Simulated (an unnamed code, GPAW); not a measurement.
**Energy-loss spectra of HfTeSe (model structure) at finite momentum**

What would EELS show for HfTeSe (model structure) at finite q? The structure is a model built here, which may or may not match a known phase. The cell is first relaxed with the unnamed code.

Method: DFT, LDA, plane-wave PAW (GPAW data sets), scalar-relativistic, RPA, finite momentum transfer, in GPAW 26.7.0.

This is a report of a sequence of runs, with most program output left out.

## Step 1: Set-up

The cell holds 3 atoms: 1 Hf, 1 Te and 1 Se. Its edges and angles: a = 3.939 Å, b = 3.939 Å, c = 30.282 Å, α = 90.0°, β = 90.0°, γ = 120.0°. All S replaced by Se in a single layer of HfTeS. Vacuum lies along c. The height across the vacuum is the one that the program set for its solve, not the one typed.

## Step 2: Relaxation

The structure was built or cut out here, so it is relaxed before any spectrum is computed.

This step: DFT, LDA, plane-wave PAW, default files, scalar-relativistic, relaxation (unnamed code).

The input, input.yaml:

```yaml
crystal:
  lattice:
    - [3.9386064228, 5.8e-09, 0.0]
    - [-1.9693032164, 3.4109332147, 0.0]
    - [0.0, 0.0, 19.13981469]
  atoms:
    - { symbol: Hf, position: [0.3333333333, 0.6666666667, 0.48404079] }
    - { symbol: Te, position: [0.0, 0.0, 0.58467219] }
    - { symbol: Se, position: [0.6666666667, 0.3333333333, 0.41532781] }
  periodic: [true, true, false]
kpoints:
  mp_grid: { grid: [7, 7, 1] }
scf:
  occupations: { method: fermi_dirac, width: 0.05 }
hamiltonian:
  xc: lda
output:
  forces: true
  stress: true
  write_density: true
  write_potential: true
  elf: true
  volumetric_format: npy
relax:
  f_tol: 0.02
  max_steps: 50
  cell: {}
```

Command:

```console
> dft run input.yaml --threads 1 --pin off --max-ram 4096MiB --backend cpu --events-out ev --progress --plain --runs-dir out
```

Wall time 54 s (1 thread of Arm Neoverse V2, shared host); peak memory 0.54 GiB.

With the open boundary the program solves in a cell lengthened to 30.3 Å along the normal; volumes below are of that cell.

Relaxation path:

```
step  energy less that of the first step (eV)  largest force component (eV/Å)  volume (Å³)
   1                                   0.0000                          1.2728       406.82
   2                                  -0.1101                          1.3398       380.10
   3                                  -0.2045                          0.3459       370.94
   4                                  -0.2128                          0.0667       370.13
   5                                  -0.2133                          0.0085       369.73
  6*                                  -0.2118                          0.0088       369.73
```

Relaxation steps marked * repeat the geometry before them on a plane-wave basis chosen anew for their cell, so energy and pressure can jump there.

Forces are held to the 6 operations that the run works with; a distortion that breaks them can't arise in this run.

```
cell as run  before  after  change
      a (Å)   3.939  3.755  -4.7 %
      b (Å)   3.939  3.755  -4.7 %
```

The atoms that moved most (Å, along periodic axes as changes of fractional coordinates times the final cell, across vacuum about the mean position):

```
atom     dx     dy      dz  length
 Se3  0.000  0.000  -0.078   0.078
 Hf1  0.000  0.000   0.075   0.075
```

The relaxed structure:

```
Hf Te Se
1.0
     3.75477    0.00000    0.00000
    -1.87739    3.25173    0.00000
     0.00000    0.00000   30.28244
Hf Te Se
1 1 1
Direct
  0.33333 0.66667 0.30840
  0.00000 0.00000 0.36964
  0.66667 0.33333 0.25993
```

The relaxation ends with a largest force component of 0.0088 eV/Å.

## Step 3: Ground state

The self-consistent density comes first; it also tells whether there is a gap, which decides the occupations and the need for a Drude term.

This step: DFT, LDA, plane-wave PAW (GPAW data sets), scalar-relativistic, ground state (GPAW 26.7.0).

The cell differs from the one that the last finished run ended in (c 30.282 → 19.140 Å).

The input, gs.py:

```python
from ase import Atoms
from ase.dft.bandgap import bandgap
from gpaw import GPAW, PW, FermiDirac

atoms = Atoms(['Hf', 'Te', 'Se'],
              cell=[[3.754772144926, 0.000000005492, 0.000000000000],
                    [-1.877386077219, 3.251728060182, 0.000000000000],
                    [0.000000000000, 0.000000000000, 19.139814690000]],
              scaled_positions=[[0.333333333333, 0.666666666667, 0.489895662100],
                                [0.000000000000, 0.000000000000, 0.586787797300],
                                [0.666666666667, 0.333333333333, 0.413212202700]],
              pbc=[True, True, False])
atoms.calc = GPAW(mode=PW(500), xc='LDA', kpts={'size': (7, 7, 1), 'gamma': True},
                  occupations=FermiDirac(0.05), maxiter=150, txt='gs.txt')
print('energy (eV)', atoms.get_potential_energy())
print('Fermi level (eV)', atoms.calc.get_fermi_level())
print('valence electrons', atoms.calc.get_number_of_electrons())
print('gap (eV)', bandgap(atoms.calc, output=None)[0])
print('direct gap (eV)', bandgap(atoms.calc, direct=True, output=None)[0])
atoms.calc.write('gs.gpw')
```

Command:

```console
> OMP_NUM_THREADS=1 python gs.py
```

Read-outs, printed or worked out from the files:

| Item | Value |
| --- | --- |
| energy | -19.39 eV |
| Fermi energy | -1.069 eV |
| electrons | 24 |

There are states at the Fermi level within the smearing, so the occupations stay smeared.

## Step 4: Bands for the response

The response needs many more empty bands than the density does.

This step: DFT, LDA, plane-wave PAW (GPAW data sets), scalar-relativistic, bands at fixed density (GPAW 26.7.0).

The input, nscf.py:

```python
from ase.dft.bandgap import bandgap
from gpaw import GPAW, FermiDirac

calc = GPAW('gs.gpw').fixed_density(kpts={'size': (24, 24, 1), 'gamma': True}, nbands=57, convergence={'bands': 51},
                                    occupations=FermiDirac(0.05), txt='nscf.txt')
print('gap (eV)', bandgap(calc, output=None)[0])
print('direct gap (eV)', bandgap(calc, direct=True, output=None)[0])
print('top band over the Fermi level (eV)', min(calc.get_eigenvalues(kpt=k)[50] for k in range(len(calc.get_ibz_k_points()))) - calc.get_fermi_level())
calc.write('full.gpw', mode='all')
```

Command:

```console
> OMP_NUM_THREADS=1 python nscf.py
```

## Step 5: Loss at finite momentum

At finite momentum transfer the loss function −Im 1/ε shows plasmons and single-particle transitions.

This step: DFT, LDA, plane-wave PAW (GPAW data sets), scalar-relativistic, RPA, finite momentum transfer (GPAW 26.7.0).

The input, eels.py:

```python
import numpy as np
from gpaw.response.df import DielectricFunction

df = DielectricFunction('full.gpw', frequencies={'type': 'nonlinear', 'domega0': 0.03, 'omega2': 8},
                        ecut=30,
                        eta=0.05,
                        nbands=51,
                        truncation='2D',
                        txt='df.txt')
for i, q_c in enumerate([[0.0416666667, 0.0416666667, 0.0000000000], [0.0833333333, 0.0833333333, 0.0000000000], [0.2083333333, 0.2083333333, 0.0000000000], [0.3333333333, 0.3333333333, 0.0000000000], [0.5000000000, 0.5000000000, 0.0000000000]]):
    df.get_eels_spectrum(xc='RPA', q_c=np.array(q_c), filename=f'eels_{i}.csv')
```

Command:

```console
> OMP_NUM_THREADS=1 python eels.py
```

This step gave:

* centre of weight of the strongest loss peak in the window: 11.08 eV

The momentum lies along (0.50, 0.87, 0.00); shown as far as the bands summed reach, 17 eV; for a sheet the height is as the program scales it. The loss function −Im 1/ε(q,E) by energy loss; read off at these points:

```
energy loss (eV)  q = 0.14 Å⁻¹  q = 0.28 Å⁻¹  q = 0.70 Å⁻¹  q = 1.12 Å⁻¹  q = 1.67 Å⁻¹
            0.00             0             0             0             0             0
            0.50        0.0634        0.0175        4.7e-4        3.0e-4        5.9e-4
            1.00        0.0527        0.0273       0.00429       0.00126       0.00170
            1.50        0.0668        0.0341        0.0155       0.00949       0.00322
            2.00         0.395        0.0459        0.0237        0.0199       0.00709
            2.50         0.470         0.196        0.0282        0.0157       0.00842
            3.00         0.254         0.156        0.0377        0.0191       0.00966
            3.50         0.241         0.132        0.0428        0.0269        0.0185
            4.00         0.295         0.139        0.0531        0.0468        0.0233
            4.50         0.216         0.104        0.0457        0.0519        0.0250
            5.00         0.260         0.105        0.0654        0.0469        0.0325
            5.50         0.298         0.130        0.0585        0.0338        0.0381
            6.00         0.343         0.190        0.0841        0.0460        0.0547
            6.50         0.443         0.192        0.0915        0.0427        0.0504
            7.00         0.546         0.205         0.104        0.0433        0.0522
            7.50         0.561         0.233        0.0957        0.0605        0.0506
            8.00         0.664         0.278         0.122        0.0621        0.0559
            8.50         0.926         0.399         0.125        0.0745        0.0503
            9.00          1.04         0.448         0.187        0.0884        0.0621
            9.35          1.24         0.536         0.181         0.103        0.0644
            9.50          1.22         0.527         0.188         0.107        0.0559
           10.00          1.35         0.561         0.207         0.133        0.0667
           10.31          1.48         0.680         0.216         0.127        0.0672
           10.50          1.26         0.674         0.210         0.140        0.0676
           11.00          1.27         0.663         0.214         0.133        0.0786
           11.10          1.28         0.674         0.214         0.130        0.0814
           11.50          1.01         0.713         0.207         0.149        0.0796
           12.00          1.10         0.742         0.244         0.166        0.0917
           12.26          1.15         0.783         0.269         0.155        0.0899
           12.50          1.00         0.774         0.295         0.179        0.0942
           13.00         0.963         0.747         0.255         0.188        0.0946
           13.50         0.999         0.731         0.262         0.186         0.121
           13.77          1.07         0.858         0.275         0.213         0.104
           14.00          1.07         0.944         0.325         0.195         0.117
           14.13          1.01          1.01         0.342         0.192         0.131
           14.50         0.826         0.937         0.354         0.225         0.142
           15.00         0.659         0.877         0.406         0.230         0.145
           15.50         0.557         0.697         0.393         0.235         0.144
           16.00         0.611         0.681         0.440         0.247         0.153
           16.50         0.562         0.729         0.424         0.219         0.170
           17.00         0.479         0.725         0.460         0.256         0.172
```

## Step 6: Summary of results

| Quantity | Value |
| --- | --- |
| centre of weight of the strongest loss peak in the window (loss at finite momentum, q = 0.14 per Å) | 11.1 eV |

What this shows: At q = 0.14 Å⁻¹ the loss function has distinct maxima near 9.4 eV, 10.3 eV, 11.1 eV and 12.3 eV. Heights and fine structure depend on the k-mesh and the broadening typed. Spin-orbit coupling is left out although heavy atoms are present. The window ends at 17 eV, and stronger loss can lie above it. 

[Machine, clock and banner lines and Python warnings are left out of the logs.]

[Logs are printed without paths, hosts, clocks, repeated set-up lines and the standing remarks that a program may print on its own settings, such as how far it seeks lower states.]

[Hosts, paths, dates, database ids (printed as entryN), source tags and the programs' standing remarks are cut or masked in the printed files.]
